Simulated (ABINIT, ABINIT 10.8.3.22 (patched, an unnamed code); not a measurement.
## RbBH4 (F-43m): one start, several treatments of the self-energy

Aim: compare treatments of exchange, screening and correlation for the gap of RbBH4 (F-43m).

Main program and level: ABINIT 10.8.3.22 (patched build); PBEsol and many-body steps on it, plane waves.

## Step 1: Starting point

The structure is cubic, space group F-43m (No. 216). Conventional cell: a = 6.906 Å, b = 6.906 Å, c = 6.906 Å, α = 90.00°, β = 90.00°, γ = 90.00°. Nearest to Rb lie 12 H at 2.92 Å and 6 B at 3.45 Å. B has 4 H at 1.23 Å and 6 Rb at 3.45 Å nearest. Nearest to H lie 1 B at 1.23 Å and 6 H at 2.00 to 2.88 Å and 3 Rb at 2.92 Å. Farther neighbours are not listed.

The cell and positions are those that the Materials Project relaxed with its own functionals (PBE, PBE+U or r2SCAN), kept fixed.

## Step 2: Empty states on the mesh, 2×2×2 mesh, 155 bands

This step: ABINIT 10.8.3.22 (patched build); DFT, PBEsol, plane waves, norm-conserving pseudopotentials.

The sums over transitions need many empty states on a uniform mesh; this step solves for them.

Contents of run.abi:

```
acell 3*1.0 Angstrom
rprim 
  -0.000000000000 3.453240220000 3.453240220000
  3.453240220000 -0.000000000000 3.453240220000
  3.453240220000 3.453240220000 -0.000000000000
ntypat 3
znucl 37 5 1
natom 6
typat 1 2 3 3 3 3
xred 
  0.000000000000 0.000000000000 0.000000000000
  0.500000000000 0.500000000000 0.500000000000
  0.602415200000 0.602415200000 0.602415200000
  0.192754400000 0.602415200000 0.602415200000
  0.602415200000 0.602415200000 0.192754400000
  0.602415200000 0.192754400000 0.602415200000
pp_dirpath "pseudos"
pseudos "Rb.upf, B.upf, H.upf"
ecut 34
ngkpt 2 2 2
nshiftk 1
shiftk 0 0 0
kptopt 1
chksymbreak 0
iscf -2
irdden 1
istwfk *1
nband 155
nbdbuf 14
tolwfr 1e-09
nstep 60
prtvol 0
indata_prefix "in"
outdata_prefix "out"
tmpdata_prefix "tmp"
```

On the command line:

```console
$ abinit run.abi > log
```

Numbers of over 12 decimals in the logs are rounded to 6 here.

Log:

```text
.Version 10.8.3.22 of ABINIT. v10.8.2 released Aug 2026.

 Symmetries : space group F-4 3 m (#216); Bravais cF (face-center cubic)
[... echo of the input left out ...]
== DATASET  1 ==================================================================
-   mpi_nproc: 1, omp_nthreads: -1 (-1 if OMP is not activated)

--- !DatasetInfo
iteration_state: {dtset: 1, }
dimensions: {natom: 6, nkpt: 3, mband: 155, nsppol: 1, nspinor: 1, nspden: 1, mpw: 5290, }
cutoff_energies: {ecut:  34.0, pawecutdg:  -1.0, }
[...]
2.60543    2.60543    2.60543    2.63173    2.63173    2.66715    2.72237    2.74942
   2.74942    2.74942    2.78627    2.78627    2.78628    2.86536    2.88851    2.89042
   2.89142    2.89252    2.89649
 prteigrs : prtvol=0 or 1, do not print more k-points.

== END DATASET(S) ==============================================================
================================================================================

 -outvars: echo values of variables after computation  --------
            nband         155
             nkpt           3
          spgroup         216
 [... the other variables as echoed above ...]

 Calculation completed.
```

Elapsed: 89 s, on 1 MPI rank of Arm Neoverse V1, shared host; peak memory 0.12 GiB.

This step gave:

```
gap                                                           : 5.909 eV
k of the valence top                                          : 0, 0, 0
k of the conduction bottom                                    : 0.5, 0.5, 0
least direct gap                                              : 6.018 eV
k points computed                                             : 3
lowest point of the top converged band, above the valence top : 74.3886 eV
```

On this mesh the gap is 5.909 eV.

The density comes from a self-consistent run that is not shown.

## Step 3: Screening, 2×2×2 mesh, 62 bands, screening to 114.3 eV

The RPA dielectric matrix is built and inverted for each q.

This step: RPA screening on PBEsol, plane waves, norm-conserving pseudopotentials.

run.abi, as its differences from that of step 2:

```diff
@@ -24,10 +24,11 @@
 chksymbreak 0
-iscf -2
-irdden 1
 istwfk *1
-nband 155
-nbdbuf 14
-tolwfr 1e-09
-nstep 60
-prtvol 0
+occopt 1
+irdwfk 1
+optdriver 3
+nband 62
+ecuteps 4.2
+inclvkb 2
+awtr 1
+symchi 1
 indata_prefix "in"
```

On the command line:

```console
$ abinit run.abi > log
```

Log:

```text
.Version 10.8.3.22 of ABINIT. v10.8.2 released Aug 2026.

 Symmetries : space group F-4 3 m (#216); Bravais cF (face-center cubic)
[... echo of the input left out ...]
== DATASET  1 ==================================================================
-   mpi_nproc: 1, omp_nthreads: -1 (-1 if OMP is not activated)

--- !DatasetInfo
iteration_state: {dtset: 1, }
dimensions: {natom: 6, nkpt: 3, mband: 62, nsppol: 1, nspinor: 1, nspden: 1, mpw: 5290, }
cutoff_energies: {ecut:  34.0, pawecutdg:  -1.0, }
electrons: {nelect:   1.60000000E+01, charge:   0.00000000E+00, occopt:   1.00000000E+00, tsmear:   1.00000000E-02, }

 SCREENING: Calculation of the susceptibility and dielectric matrices

 Based on a program developped by R.W. Godby, V. Olevano, G. Onida, and L. Reining.
 Incorporated in ABINIT by V. Olevano, G.-M. Rignanese, and M. Torrent.
.Using double precision arithmetic ; gwpc =  8

[... cell and pseudopotentials left out ...]
--------------------------------------------------------------------------------

 ==== K-mesh for the wavefunctions ====
 Number of points in the irreducible wedge :     3
[... list of points left out ...]
 Together with 24 symmetry operations and time-reversal symmetry
 yields     8 points in the full Brillouin Zone.

 ==== Q-mesh for the screening function ====
 Number of points in the irreducible wedge :     3
[... list of points left out ...]
 Together with 24 symmetry operations and time-reversal symmetry
 yields     8 points in the full Brillouin Zone.

 setmesh: FFT mesh size selected  =    36x   36x   36
          total number of points  =        46656

 vcoul_init : cutoff-mode = AUXILIARY_FUNCTION
 q-points for optical limit:   1
     1)      0.000010    0.000020    0.000030

- screening: taking advantage of time-reversal symmetry
- Maximum band index for partially occupied states nbvw = 8
- Remaining bands to be divided among processors   nbcw = 54
- Number of bands treated by each node ~54

 Number of electrons calculated from density =   16.0000; Expected =   16.0000
 average of density, n =  0.028788
 r_s =    2.0241
 omega_plasma =   16.3667 [eV]

 calculating chi0 at frequencies [eV] :
  1    0.000000E+00    0.000000E+00
  2    0.000000E+00    1.636674E+01

--------------------------------------------------------------------------------
  q-point number  1        q = ( 0.000000, 0.000000, 0.000000) [r.l.u.]
--------------------------------------------------------------------------------
[... chi0 elements left out ...]
 For q-point:  0.000010 0.000020 0.000030
  dielectric constant =   2.3298
  dielectric constant without local fields =   2.6839

  Average fulfillment of the sum rule on Im[epsilon] for q-point    1 :     68.38  [%]
[... wings left out ...]
  q-point number  2        q = ( 0.500000, 0.000000, 0.000000) [r.l.u.]
--------------------------------------------------------------------------------
[... chi0 elements left out ...]
  Average fulfillment of the sum rule on Im[epsilon] for q-point    2 :     77.72  [%]

 [... 1 further q-points ...]
```

Elapsed: 8.6 s, on 1 MPI rank; peak memory 0.25 GiB.

This step gave:

```yaml
eps_infinity_with_local_fields_on_this_mesh_along_the_program_s_q_direction: 2.330
the_same_without_local_fields: 2.684
plasma_frequency: 16.37 eV
plane_waves_in_the_screening_matrix: 259
```

Local fields lower ε∞ by 13 %. On a Γ-centred mesh this coarse the value itself is usually too large, while a short band sum pulls it down.

## Step 4: G0W0, Godby-Needs plasmon pole

The self-energy is evaluated for the states that the input lists, and the levels follow from it, in one-shot runs by the linearised quasiparticle equation.

This step: G0W0 on PBEsol, plane waves, norm-conserving pseudopotentials.

run.abi, as its differences from that of step 3:

```diff
@@ -27,8 +27,17 @@
 irdwfk 1
-optdriver 3
+optdriver 4
 nband 62
+gwcalctyp 0
+ecutsigx 34
+symsigma 1
+nkptgw 2
+kptgw 
+  0.0000000000 0.0000000000 0.0000000000
+  0.5000000000 0.5000000000 0.0000000000
+bdgw 
+  6 12
+  7 10
 ecuteps 4.2
-inclvkb 2
-awtr 1
-symchi 1
+irdscr 1
+ppmodel 1
 indata_prefix "in"
```

On the command line:

```console
$ abinit run.abi > log
```

Log:

```text
.Version 10.8.3.22 of ABINIT. v10.8.2 released Aug 2026.

 Symmetries : space group F-4 3 m (#216); Bravais cF (face-center cubic)
[... echo of the input left out ...]
== DATASET  1 ==================================================================
-   mpi_nproc: 1, omp_nthreads: -1 (-1 if OMP is not activated)

--- !DatasetInfo
iteration_state: {dtset: 1, }
dimensions: {natom: 6, nkpt: 3, mband: 62, nsppol: 1, nspinor: 1, nspden: 1, mpw: 5290, }
cutoff_energies: {ecut:  34.0, pawecutdg:  -1.0, }
electrons: {nelect:   1.60000000E+01, charge:   0.00000000E+00, occopt:   1.00000000E+00, tsmear:   1.00000000E-02, }

 SIGMA: Calculation of the GW corrections

 Based on a program developped by R.W. Godby, V. Olevano, G. Onida, and L. Reining.
 Incorporated in ABINIT by V. Olevano, G.-M. Rignanese, and M. Torrent.
.Using double precision arithmetic ; gwpc =  8

[... cell and pseudopotentials left out ...]
--------------------------------------------------------------------------------

 ==== K-mesh for the wavefunctions ====
 Number of points in the irreducible wedge :     3
[... list of points left out ...]
 Together with 24 symmetry operations and time-reversal symmetry
 yields     8 points in the full Brillouin Zone.

 ==== Q-mesh for screening function ====
 Number of points in the irreducible wedge :     3
[... list of points left out ...]
 Together with 24 symmetry operations and time-reversal symmetry
 yields     8 points in the full Brillouin Zone.

 vcoul_init : cutoff-mode = AUXILIARY_FUNCTION
 q-points for optical limit:   1
     1)      0.000010    0.000020    0.000030
 setmesh: FFT mesh size selected  =    50x   50x   50
          total number of points  =       125000

 Number of electrons calculated from density =   16.0000; Expected =   16.0000
 average of density, n =  0.028788
 r_s =    2.0241
 omega_plasma =   16.3667 [eV]

 === KS Band Gaps ===
  >>>> For spin  1
   Minimum direct gap =   6.0181 [eV], located at k-point      :   0.5000  0.5000  0.0000
   Fundamental gap    =   5.9086 [eV], Top of valence bands at :   0.0000  0.0000  0.0000
                                       Bottom of conduction at :   0.5000  0.5000  0.0000
 SIGMA fundamental parameters:
 PLASMON POLE MODEL  1
 number of plane-waves for SigmaX                 5209
 number of plane-waves for SigmaC and W            259
 number of plane-waves for wavefunctions          5209
 number of bands                                    62
 number of independent spin polarizations            1
 number of spinorial components                      1
 number of k-points in IBZ                           3
 number of q-points in IBZ                           3
 number of symmetry operations                      24
 number of k-points in BZ                            8
 number of q-points in BZ                            8
 number of frequencies for dSigma/dE                 9
 frequency step for dSigma/dE [eV]                0.25
 number of omega for Sigma on real axis              0
 max omega for Sigma on real axis  [eV]           0.00
 zcut for avoiding poles [eV]                     0.10

 EPSILON^-1 parameters (SCR file):
 dimension of the eps^-1 matrix on file            259
 dimension of the eps^-1 matrix used               259
 number of plane-waves for wavefunctions          5209
 number of bands                                    62
 number of q-points in IBZ                           3
 number of frequencies                               2
 number of real frequencies                          1
 number of imag frequencies                          1

 matrix elements of self-energy operator (all in [eV])

 Perturbative Calculation

--- !SelfEnergy_ee
iteration_state: {dtset: 1, }
kpoint     : [   0.000,    0.000,    0.000, ]
spin       : 1
KS_gap     :    6.167
QP_gap     :    8.940
Delta_QP_KS:    2.773
data: !SigmaeeData |
     Band     E0 <VxcDFT>   SigX SigC(E0)      Z dSigC/dE  Sig(E)    E-E0       E
        6  -2.776 -12.269 -16.117   2.136   0.821  -0.217 -13.675  -1.406  -4.182
        7  -2.776 -12.269 -16.117   2.136   0.821  -0.217 -13.675  -1.406  -4.182
        8  -2.776 -12.269 -16.117   2.136   0.821  -0.217 -13.675  -1.406  -4.182
        9   3.392  -7.687  -3.475  -2.630   0.864  -0.158  -6.321   1.367   4.758
       10   4.738  -7.771  -3.324  -2.536   0.871  -0.148  -6.106   1.664   6.403
       11   4.738  -7.771  -3.324  -2.536   0.871  -0.148  -6.106   1.664   6.403
       12   4.738  -7.771  -3.324  -2.536   0.871  -0.148  -6.106   1.664   6.403

--- !SelfEnergy_ee
iteration_state: {dtset: 1, }
kpoint     : [   0.500,    0.500,    0.000, ]
spin       : 1
KS_gap     :    6.018
QP_gap     :    8.727
Delta_QP_KS:    2.709
data: !SigmaeeData |
     Band     E0 <VxcDFT>   SigX SigC(E0)      Z dSigC/dE  Sig(E)    E-E0       E
        7  -2.885 -12.215 -16.036   2.110   0.822  -0.216 -13.622  -1.407  -4.293
        8  -2.885 -12.215 -16.036   2.110   0.822  -0.216 -13.622  -1.407  -4.293
        9   3.133  -6.780  -2.852  -2.441   0.875  -0.142  -5.478   1.302   4.435
       10   5.481  -7.575  -3.010  -2.796   0.868  -0.153  -6.041   1.535   7.015

== END DATASET(S) ==============================================================
================================================================================

 -outvars: echo values of variables after computation  --------
           etotal      0.0000000000E+00
            nband          62
             nkpt           3
          spgroup         216
 [... the other variables as echoed above ...]

 Calculation completed.
```

It took 11 s on 1 MPI rank; peak memory 0.24 GiB.

This step gave:

```yaml
g0w0_gap_on_the_points_computed: 8.617 eV
starting_gap_on_the_mesh: 5.909 eV
k_of_the_valence_top: 0, 0, 0
k_of_the_conduction_bottom: 0.5, 0.5, 0
z_at_the_valence_top: 0.821
z_at_the_conduction_bottom: 0.875
least_direct_g0w0_gap_on_the_computed_points: 8.728 eV
```

The gap on the mesh goes from 5.91 eV to 8.62 eV, a correction of +2.71 eV.

## Step 5: G0W0, von der Linden-Horsch plasmon pole

run.abi, as its differences from that of step 4:

```diff
@@ -41,3 +41,3 @@
 irdscr 1
-ppmodel 1
+ppmodel 3
 indata_prefix "in"
```

On the command line:

```console
$ abinit run.abi > log
```

Log:

```text
.Version 10.8.3.22 of ABINIT. v10.8.2 released Aug 2026.

 Symmetries : space group F-4 3 m (#216); Bravais cF (face-center cubic)
[... echo of the input left out ...]
== DATASET  1 ==================================================================
-   mpi_nproc: 1, omp_nthreads: -1 (-1 if OMP is not activated)

--- !DatasetInfo
iteration_state: {dtset: 1, }
dimensions: {natom: 6, nkpt: 3, mband: 62, nsppol: 1, nspinor: 1, nspden: 1, mpw: 5290, }
cutoff_energies: {ecut:  34.0, pawecutdg:  -1.0, }
electrons: {nelect:   1.60000000E+01, charge:   0.00000000E+00, occopt:   1.00000000E+00, tsmear:   1.00000000E-02, }

 SIGMA: Calculation of the GW corrections

 Based on a program developped by R.W. Godby, V. Olevano, G. Onida, and L. Reining.
 Incorporated in ABINIT by V. Olevano, G.-M. Rignanese, and M. Torrent.
.Using double precision arithmetic ; gwpc =  8

[... cell and pseudopotentials left out ...]
--------------------------------------------------------------------------------

 ==== K-mesh for the wavefunctions ====
 Number of points in the irreducible wedge :     3
[... list of points left out ...]
 Together with 24 symmetry operations and time-reversal symmetry
 yields     8 points in the full Brillouin Zone.

 ==== Q-mesh for screening function ====
 Number of points in the irreducible wedge :     3
[... list of points left out ...]
 Together with 24 symmetry operations and time-reversal symmetry
 yields     8 points in the full Brillouin Zone.

 vcoul_init : cutoff-mode = AUXILIARY_FUNCTION
 q-points for optical limit:   1
     1)      0.000010    0.000020    0.000030
 setmesh: FFT mesh size selected  =    50x   50x   50
          total number of points  =       125000

 Number of electrons calculated from density =   16.0000; Expected =   16.0000
[...]
number of omega for Sigma on real axis              0
 max omega for Sigma on real axis  [eV]           0.00
 zcut for avoiding poles [eV]                     0.10

 EPSILON^-1 parameters (SCR file):
 dimension of the eps^-1 matrix on file            259
 dimension of the eps^-1 matrix used               259
 number of plane-waves for wavefunctions          5209
 number of bands                                    62
 number of q-points in IBZ                           3
 number of frequencies                               2
 number of real frequencies                          1
 number of imag frequencies                          1

 matrix elements of self-energy operator (all in [eV])

 Perturbative Calculation

--- !SelfEnergy_ee
iteration_state: {dtset: 1, }
kpoint     : [   0.000,    0.000,    0.000, ]
spin       : 1
KS_gap     :    6.167
QP_gap     :    9.110
Delta_QP_KS:    2.943
data: !SigmaeeData |
     Band     E0 <VxcDFT>   SigX SigC(E0)      Z dSigC/dE  Sig(E)    E-E0       E
        6  -2.776 -12.269 -16.117   1.890   0.865  -0.156 -13.963  -1.694  -4.470
        7  -2.776 -12.269 -16.117   1.890   0.865  -0.156 -13.963  -1.694  -4.470
        8  -2.776 -12.269 -16.117   1.890   0.865  -0.156 -13.963  -1.694  -4.470
[...]
--- !SelfEnergy_ee
iteration_state: {dtset: 1, }
kpoint     : [   0.500,    0.500,    0.000, ]
spin       : 1
KS_gap     :    6.018
QP_gap     :    8.894
Delta_QP_KS:    2.875
data: !SigmaeeData |
     Band     E0 <VxcDFT>   SigX SigC(E0)      Z dSigC/dE  Sig(E)    E-E0       E
[...]
9   3.133  -6.780  -2.852  -2.631   0.908  -0.101  -5.602   1.178   4.311
       10   5.481  -7.575  -3.010  -2.968   0.904  -0.106  -6.132   1.443   6.924

== END DATASET(S) ==============================================================
================================================================================

 -outvars: echo values of variables after computation  --------
           etotal      0.0000000000E+00
            nband          62
             nkpt           3
          spgroup         216
 [... the other variables as echoed above ...]

 Calculation completed.
```

The job ended after 6.3 s (1 MPI rank; peak memory 0.24 GiB).

This step gave:

```
G0W0 gap on the points computed              : 8.781 eV
starting gap on the mesh                     : 5.909 eV
k of the valence top                         : 0, 0, 0
k of the conduction bottom                   : 0.5, 0.5, 0
Z at the valence top                         : 0.865
Z at the conduction bottom                   : 0.908
least direct G0W0 gap on the computed points : 8.894 eV
```

Against G0W0 in ABINIT (2×2×2 mesh, 62 bands, screening to 114.3 eV, Godby-Needs plasmon pole), the gap moves by +0.164 eV.

## Step 6: G0W0, Engel-Farid plasmon pole

run.abi, as its differences from that of step 5:

```diff
@@ -41,3 +41,3 @@
 irdscr 1
-ppmodel 3
+ppmodel 4
 indata_prefix "in"
```

On the command line:

```console
$ abinit run.abi > log
```

Log:

```text
.Version 10.8.3.22 of ABINIT. v10.8.2 released Aug 2026.

 Symmetries : space group F-4 3 m (#216); Bravais cF (face-center cubic)
[... echo of the input left out ...]
== DATASET  1 ==================================================================
-   mpi_nproc: 1, omp_nthreads: -1 (-1 if OMP is not activated)

--- !DatasetInfo
iteration_state: {dtset: 1, }
dimensions: {natom: 6, nkpt: 3, mband: 62, nsppol: 1, nspinor: 1, nspden: 1, mpw: 5290, }
cutoff_energies: {ecut:  34.0, pawecutdg:  -1.0, }
[...]
Band     E0 <VxcDFT>   SigX SigC(E0)      Z dSigC/dE  Sig(E)    E-E0       E
[...]
9   3.133  -6.780  -2.852  -2.493   0.881  -0.135  -5.516   1.264   4.397
       10   5.481  -7.575  -3.010  -2.857   0.875  -0.143  -6.080   1.495   6.976

== END DATASET(S) ==============================================================
================================================================================

 -outvars: echo values of variables after computation  --------
           etotal      0.0000000000E+00
            nband          62
             nkpt           3
          spgroup         216
 [... the other variables as echoed above ...]

 Calculation completed.
```

It took 6.3 s on 1 MPI rank; peak memory 0.24 GiB.

Numbers from this step:

- G0W0 gap on the points computed: 8.697 eV
- starting gap on the mesh: 5.909 eV
- k of the valence top: 0, 0, 0
- k of the conduction bottom: 0.5, 0.5, 0
- least direct G0W0 gap on the computed points: 8.809 eV

Against G0W0 in ABINIT (2×2×2 mesh, 62 bands, screening to 114.3 eV, Godby-Needs plasmon pole), the gap moves by +0.080 eV.

(Part 1 of 2 ends here.)

[Paths, hosts, dates, memory and timing lines, banners, echoed tables and standing remarks are left out of the program output.]

[Logs are printed without paths, hosts, clocks, repeated set-up lines and the standing remarks that a program may print on its own settings, such as how far it seeks lower states.]

[Runs of the session that timed out or met a known fault of the program may be left out.]

[Hosts, paths, dates, database ids (printed as entryN), source tags and the programs' standing remarks are cut or masked in the printed files.]

[G0W0 gaps are taken among the corrected bands and points alone; a level outside them can change the order at an edge.]

[Where the unnamed code stands beside ABINIT at settings called matched, ABINIT's density can come from a denser mesh and the files from another edition; pairs whose starting gaps differed by over 0.03 eV were left out, so agreement reads better than it is.]
